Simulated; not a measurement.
**WSO (model structure): what the settings do to the optical spectrum**

Aim: to see which settings the spectrum of WSO (model structure) depends on, and what each costs. The structure is a model built here, which may or may not match a known phase.

Main program and level: unnamed code; DFT, PBE, plane-wave PAW, default files, scalar-relativistic, independent-particle optical response without local fields.

## Step 1: Starting point

The cell holds 3 atoms: 1 W, 1 S and 1 O. Its edges and angles: a = 2.860 Å, b = 2.860 Å, c = 29.470 Å, α = 90.0°, β = 90.0°, γ = 60.0°. The S of the upper face replaced by O in a single layer of WS2. Vacuum lies along c. The height across the vacuum is the one that the program set for its solve, not the one typed.

## Step 2: Relaxation

The structure was built or cut out here, so it is relaxed before any spectrum is computed.

This step: DFT, PBE, plane-wave PAW, default files, scalar-relativistic, relaxation.

input.yaml reads:

```yaml
crystal:
  lattice:
    - [2.86002742, 0.0, 0.0]
    - [1.43001371, 2.47685641, 0.0]
    - [0.0, 0.0, 19.130357]
  atoms:
    - { symbol: W, position: [0.33333333, 0.33333333, 0.49911008] }
    - { symbol: S, position: [0.0, 0.0, 0.4259033] }
    - { symbol: O, position: [0.0, 0.0, 0.5740967] }
  periodic: [true, true, false]
kpoints:
  mp_grid: { grid: [9, 9, 1] }
scf:
  occupations: { method: fermi_dirac, width: 0.05 }
hamiltonian:
  xc: pbe
  pseudopotentials: { kind: paw }
output:
  forces: true
  stress: true
relax:
  f_tol: 0.02
  max_steps: 50
  cell: {}
```

Launch:

```
$ dft run input.yaml --threads 4 --pin off --max-ram 8192MiB --backend cpu --events-out ev --progress --plain --runs-dir out
```

Numbers of over 12 decimals in the logs are rounded to 6 here.

Log:

```text
[...]
F+E_penalty+E_count = -11855.67723297 eV   max|allowed force component| = 6.777e-3 eV/Å   (the final SCF, on the basis selected at the relaxed cell)
  cell:  # Å, volume = 230.5265 Å³
    - [3.005420, 0, 0]
    - [1.502710, 2.602770, 0]
    - [0, 0, 29.469985]
  atoms:
    - { symbol: W, position: [0.333333, 0.333333, 0.329690] }
    - { symbol: S, position: [-6.600033588939847e-17, -6.167905696957427e-17, 0.274207] }
    - { symbol: O, position: [-6.821425415976993e-17, -6.167905696957427e-17, 0.369246] }
[key lines of the parts left out:]
SCF converged after 7 iterations
Free energy (F): -11855.677233 eV
Fermi energy:    -4.855361 eV
P = ½ c Tr σ = -0.0108 N/m
```

The job ended after 12 s (4 threads of Arm Neoverse V1, shared host; peak memory 0.49 GiB).

With the open boundary the program solves in a cell lengthened to 29.5 Å along the normal; volumes below are of that cell.

Relaxation path:

```
step  energy less that of the first step (eV)  largest force component (eV/Å)  volume (Å³)
   1                                   0.0000                         12.3849       208.76
   2                                  -1.8044                          1.5555       229.69
   3                                  -1.8596                          0.0270       229.82
   4                                  -1.8596                          0.0010       229.99
  5*                                  -1.8744                          0.0032       229.99
   6                                  -1.8744                          0.0125       230.41
   7                                  -1.8744                          0.0068       230.53
  8*                                  -1.8746                          0.0068       230.53
```

Relaxation steps marked * repeat the geometry before them on a plane-wave basis chosen anew for their cell, so energy and pressure can jump there.

Forces are held to the 6 operations that the run works with; a distortion that breaks them can't arise in this run.

```
cell as run  before  after  change
      a (Å)   2.860  3.005  +5.1 %
      b (Å)   2.860  3.005  +5.1 %
```

The atoms that moved most (Å, along periodic axes as changes of fractional coordinates times the final cell, across vacuum about the mean position):

```
atom     dx     dy      dz  length
  W1  0.000  0.000   0.168   0.168
  O3  0.000  0.000  -0.101   0.101
  S2  0.000  0.000  -0.067   0.067
```

Final coordinates:

```xyz
3
Lattice="3.0054 0.0000 0.0000 1.5027 2.6028 0.0000 0.0000 0.0000 29.4700" Properties=species:S:1:pos:R:3
W     1.5027    0.8676    9.7160
S     0.0000    0.0000    8.0809
O     0.0000    0.0000   10.8817
```

The relaxation ends with a largest force component of 0.0068 eV/Å.

## Step 3: Spectrum

The spectrum is a sum over vertical transitions between filled and empty bands at the fixed density, so many empty bands are needed.

This step: DFT, PBE, plane-wave PAW, default files, scalar-relativistic, independent-particle optical response without local fields.

input.yaml reads:

```yaml
crystal:
  lattice:
    - [3.0054198889, 0.0, 0.0]
    - [1.5027099444, 2.6027699728, 0.0]
    - [0.0, 0.0, 29.4699852941]
  atoms:
    - { symbol: W, position: [0.3333333333, 0.3333333333, 0.3296899222] }
    - { symbol: S, position: [0.0, 0.0, 0.2742074772] }
    - { symbol: O, position: [0.0, 0.0, 0.3692456384] }
  periodic: [true, true, false]
kpoints:
  mp_grid: { grid: [9, 9, 1] }
scf:
  occupations: { method: fixed }
hamiltonian:
  xc: pbe
  pseudopotentials: { kind: paw }
output:
  optics:
    e_range: [0, 15]
    de: 0.05
    sigma: 0.2
    nscf_kmesh: { grid: [21, 21, 1] }
    bands: { spectra_wanted_up_to: 15 }
```

Log:

```text
[...]
Crystal: 3 atoms, lattice volume = 230.527 Å³
Basis set: ecut = 420 eV, 4359 PW (Γ)
Bands: 17, of which v1, the nominal top of the filled ones, is band 13 counted from 1 (12 counted from 0)
[...]
k-points: 12 of 81 (time reversal used)
[...]
SCF 1 converged in 13 iterations: F = -11855.677225 eV  dr2 = 1.56e-12
[...]
SCF converged after 13 iterations
Free energy (F): -11855.677225 eV
[...]
Fermi energy:    -5.613865 eV
[...]
(head of the table of spectra)
# eps_inf(xx yy zz) = 3.328100 3.328100 2.126456
# eps_inf_bands = all
# eps_inf_summed_bands(xx yy zz) = 3.309707 3.309707 2.107221
# eps_inf_completed(xx yy zz) = 3.328100 3.328100 2.126456
# k_sum = mesh_cells
# eps2_relative_error = 0.0069
# eps_inf_relative_error = 0.0040
# f_sum_n_eff(xx yy zz) = 19.063907 19.063907 19.064486 of n_electrons = 26.000000
# f_sum_n_eff_momentum_only(xx yy zz) = 18.418443 18.418443 18.389703
# n_bands = 56
# n_bands_set_by = photon_energy
# valid_up_to_ev = 21.022344
# evaluated_top_ev = 103.100000
# all_electron_strengths = true
# band_completion = completed
# lanczos_steps = 7
# wanted_up_to_ev = 15.000000
# change_inside_cells = 0.0004 (estimated)
```

The job ended after 49 s (4 threads; peak memory 1.2 GiB; 3.2 min of CPU time).

Numbers from this step:

```
static polarisability along x                         : 5.460 Å
onset (0.5 % absorbance, or the direct gap if higher) : 2.326 eV
strongest absorbance peak                             : 4.967 eV
peak absorbance                                       : 24.33 %
least direct gap on the mesh                          : 2.326 eV
bands summed                                          : 56
spectra valid up to                                   : 21.02 eV
program's estimate of the k-sum error in Im epsilon   : 0.69 %
electrons in the f-sum                                : 19.06
```

Table of absorbance of the free sheet, E ∥ x or y by photon energy; read off at these points:

photon energy (eV), absorbance of the free sheet, E ∥ x or y (%) and a bar:
```
     1.50        0.0 
     2.00        0.1 
     2.50        9.6 ############
     3.00       13.1 ################
     3.30       14.6 ##################
     3.50       12.1 ###############
     4.00        9.6 ############
     4.20       14.0 #################
     4.50       12.3 ###############
     5.00       24.2 ##############################
     5.50       14.1 ##################
     6.00       15.8 ####################
     6.50       11.6 ##############
     7.00       10.2 #############
     7.50       13.8 #################
     8.00       12.0 ###############
     8.50       16.2 ####################
     9.00       13.0 ################
     9.50        9.3 ############
    10.00        9.6 ############
    10.50        9.2 ###########
    11.00        8.0 ##########
    11.50        9.8 ############
    11.75       11.2 ##############
    12.00        9.7 ############
    12.50        9.4 ############
    13.00        5.1 ######
    13.50        6.4 ########
    14.00        6.9 #########
    14.50        5.7 #######
    15.00        6.0 #######
```

The most distinct maxima of the absorbance of the free sheet, E ∥ x or y lie at 3.30, 4.95, 8.50 and 11.75 eV, the highest at 4.95 eV. 

## Step 4: Sum at the mesh points, 21×21×1

Without k·p interpolation the sum runs over the mesh points alone, as most programs do it; it is cheaper and noisier.

Changes to input.yaml since step 3:

```diff
@@ -23,2 +23,3 @@
     nscf_kmesh: { grid: [21, 21, 1] }
+    kdotp_interpolation: "off"
     bands: { spectra_wanted_up_to: 15 }
```

Log:

```text
[...]
Crystal: 3 atoms, lattice volume = 230.527 Å³
Basis set: ecut = 420 eV, 4359 PW (Γ)
Bands: 17, of which v1, the nominal top of the filled ones, is band 13 counted from 1 (12 counted from 0)
[...]
k-points: 12 of 81 (time reversal used)
[...]
SCF 1 converged in 13 iterations: F = -11855.677225 eV  dr2 = 1.56e-12
[...]
SCF converged after 13 iterations
Free energy (F): -11855.677225 eV
[...]
Fermi energy:    -5.613865 eV
[...]
(head of the table of spectra)
# eps_inf(xx yy zz) = 3.328002 3.328002 2.126377
# eps_inf_bands = all
# eps_inf_summed_bands(xx yy zz) = 3.309610 3.309610 2.107142
# eps_inf_completed(xx yy zz) = 3.328002 3.328002 2.126377
# k_sum = mesh_points (output.optics.kdotp_interpolation: off)
# eps_inf_relative_error = 0.0032
# f_sum_n_eff(xx yy zz) = 19.062131 19.062131 19.056856 of n_electrons = 26.000000
# f_sum_n_eff_momentum_only(xx yy zz) = 18.417414 18.417414 18.383291
# n_bands = 56
# n_bands_set_by = photon_energy
# valid_up_to_ev = 21.050358
# evaluated_top_ev = 103.050000
# all_electron_strengths = true
# band_completion = completed
# lanczos_steps = 7
# wanted_up_to_ev = 15.000000
```

Wall time 35 s (4 threads); peak memory 0.85 GiB.

This step gave:

```
spectra valid up to : 21.05 eV
```

The sum runs over mesh points 0.11 Å⁻¹ apart with no interpolation, so peaks are partly noise of the mesh and static values carry its error.

The runs together. Absorbance of the free sheet against photon energy; read off at these points:

```
photon energy (eV)  base run (%)  sum at the mesh points, 21×21×1 (%)
              1.50             0                                    0
              2.00         0.108                                0.106
              2.50          9.61                                 9.62
              3.00          13.1                                 13.1
              3.30          14.6                                 14.7
              3.50          12.1                                 12.1
              4.00          9.63                                 9.63
              4.20          14.0                                 14.0
              4.50          12.3                                 12.3
              5.00          24.2                                 24.1
              5.50          14.1                                 14.1
              6.00          15.8                                 15.6
              6.50          11.6                                 11.8
              7.00          10.2                                 10.3
              7.50          13.8                                 13.7
              8.00          12.0                                 11.9
              8.50          16.2                                 15.9
              9.00          13.0                                 12.9
              9.50          9.31                                 9.13
             10.00          9.65                                 9.32
             10.50          9.18                                 9.17
             11.00          8.01                                 8.10
             11.50          9.80                                 10.0
             11.75          11.2                                 11.1
             12.00          9.75                                 9.84
             12.50          9.42                                 10.0
             13.00          5.08                                 4.92
             13.50          6.36                                 6.28
             14.00          6.89                                 6.86
             14.50          5.74                                 5.79
             15.00          6.02                                 6.20
```

The static polarisability stays at 5.46 Å and the least direct gap stays at 2.33 eV, in 72 % of the base run's time.

## Step 5: Norm-conserving files

Against step 3, at the same geometry, the potentials and the cutoff change.

Another family of potentials for the same physics.

This step: DFT, PBE, plane waves, norm-conserving files, scalar-relativistic, independent-particle optical response without local fields.

Changes to input.yaml since step 4:

```diff
@@ -16,3 +16,3 @@
   xc: pbe
-  pseudopotentials: { kind: paw }
+  pseudopotentials: { kind: nc }
 output:
@@ -23,3 +23,2 @@
     nscf_kmesh: { grid: [21, 21, 1] }
-    kdotp_interpolation: "off"
     bands: { spectra_wanted_up_to: 15 }
```

The cutoff isn't typed and follows the default for these files.

Log:

```text
[...]
Crystal: 3 atoms, lattice volume = 230.527 Å³
Basis set: ecut = 1240 eV, 22879 PW (Γ)
Bands: 17, of which v1, the nominal top of the filled ones, is band 13 counted from 1 (12 counted from 0)
[...]
k-points: 12 of 81 (time reversal used)
[...]
SCF 1 converged in 13 iterations: F = -2829.061882 eV  dr2 = 4.17e-8
[...]
SCF converged after 13 iterations
Free energy (F): -2829.061882 eV
[...]
Fermi energy:    -5.620140 eV
[...]
(head of the table of spectra)
# eps_inf(xx yy zz) = 3.333657 3.333657 2.130200
# eps_inf_bands = all
# eps_inf_summed_bands(xx yy zz) = 3.315285 3.315285 2.111007
# eps_inf_completed(xx yy zz) = 3.333657 3.333657 2.130200
# k_sum = mesh_cells
# eps2_relative_error = 0.0071
# eps_inf_relative_error = 0.0040
# f_sum_n_eff(xx yy zz) = 19.274542 19.274542 19.276745 of n_electrons = 26.000000
# f_sum_n_eff_momentum_only(xx yy zz) = 20.490786 20.490786 20.469442
# n_bands = 56
# n_bands_set_by = photon_energy
# valid_up_to_ev = 21.085524
# evaluated_top_ev = 103.200000
# band_completion = completed
# lanczos_steps = 13
# wanted_up_to_ev = 15.000000
# change_inside_cells = 0.0004 (estimated)
```

Run time: 4.1 min. Hardware: 4 threads; peak memory 3.2 GiB; 16 min of CPU time.

This step gave:

```
static polarisability along x                         : 5.473 Å
onset (0.5 % absorbance, or the direct gap if higher) : 2.322 eV
strongest absorbance peak                             : 4.964 eV
peak absorbance                                       : 24.28 %
least direct gap on the mesh                          : 2.322 eV
spectra valid up to                                   : 21.09 eV
program's estimate of the k-sum error in Im epsilon   : 0.71 %
electrons in the f-sum                                : 19.27
```

The runs together. Absorbance of the free sheet against photon energy; read off at these points:

```
photon energy (eV)  base run (%)  norm-conserving files (%)
              1.50             0                          0
              2.00         0.108                      0.119
              2.50          9.61                       9.64
              3.00          13.1                       13.1
              3.30          14.6                       14.6
              3.50          12.1                       12.1
              4.00          9.63                       9.68
              4.20          14.0                       14.0
              4.50          12.3                       12.3
              5.00          24.2                       24.1
              5.50          14.1                       14.1
              6.00          15.8                       15.8
              6.50          11.6                       11.6
              7.00          10.2                       10.3
              7.50          13.8                       13.9
              8.00          12.0                       12.1
              8.50          16.2                       16.1
              9.00          13.0                       12.9
              9.50          9.31                       9.33
             10.00          9.65                       9.70
             10.50          9.18                       9.13
             11.00          8.01                       8.09
             11.50          9.80                       9.86
             11.75          11.2                       11.3
             12.00          9.75                       9.88
             12.50          9.42                       9.50
             13.00          5.08                       5.17
             13.50          6.36                       6.41
             14.00          6.89                       6.96
             14.50          5.74                       5.79
             15.00          6.02                       6.07
```

The static polarisability goes from 5.46 to 5.47 Å, the least direct gap hardly moves (2.326 to 2.322 eV), the onset hardly moves (2.326 to 2.322 eV) and the strongest peak hardly moves (4.967 to 4.964 eV), at 5.1 times the base run's time.

## Step 6: Cost and result

Times are for 4 threads of Arm Neoverse V1, shared host. The runs compared:

```
no.                                                run  static polarisability along x (Å)  least direct gap on the mesh (eV)     time  memory (GiB)
  1                                           spectrum                              5.460                              2.326     49 s           1.2
  2  sum at the mesh points, 21×21×1 (k not converged)                              5.460                              2.326     35 s          0.85
  3                              norm-conserving files                              5.473                              2.322  4.1 min           3.2
```

## Step 7: What came out

```yaml
static_polarisability_along_x: 5.46 Å
onset_0p5_absorbance_or_the_direct_gap_if_higher: 2.33 eV
strongest_absorbance_peak: 4.97 eV
peak_absorbance: 24.3 %
```

**Reading.** The static polarisability changes by under 1 % in “norm-conserving files” and “sum at the mesh points, 21×21×1”. Lines 0.2 eV wide carry a tail of absorption under the direct gap, past the threshold already at 2.09 eV. Excitons and phonon-assisted transitions are missing, and so are local fields; PBE gaps are as a rule too small, which pulls the onset down and the polarisability up. In the base run ε includes the program's bounded estimate of what the bands above those summed add. Spin-orbit coupling is left out although heavy atoms are present. In the base run the cell is 29.5 Å high, and the in-plane polarisability is (ε − 1) times that height over 4π; a run in another cell uses its own height.

[Logs are printed without paths, hosts, clocks, repeated set-up lines and the standing remarks that a program may print on its own settings, such as how far it seeks lower states.]

[Hosts, paths, dates, database ids (printed as entryN), source tags and the programs' standing remarks are cut or masked in the printed files.]
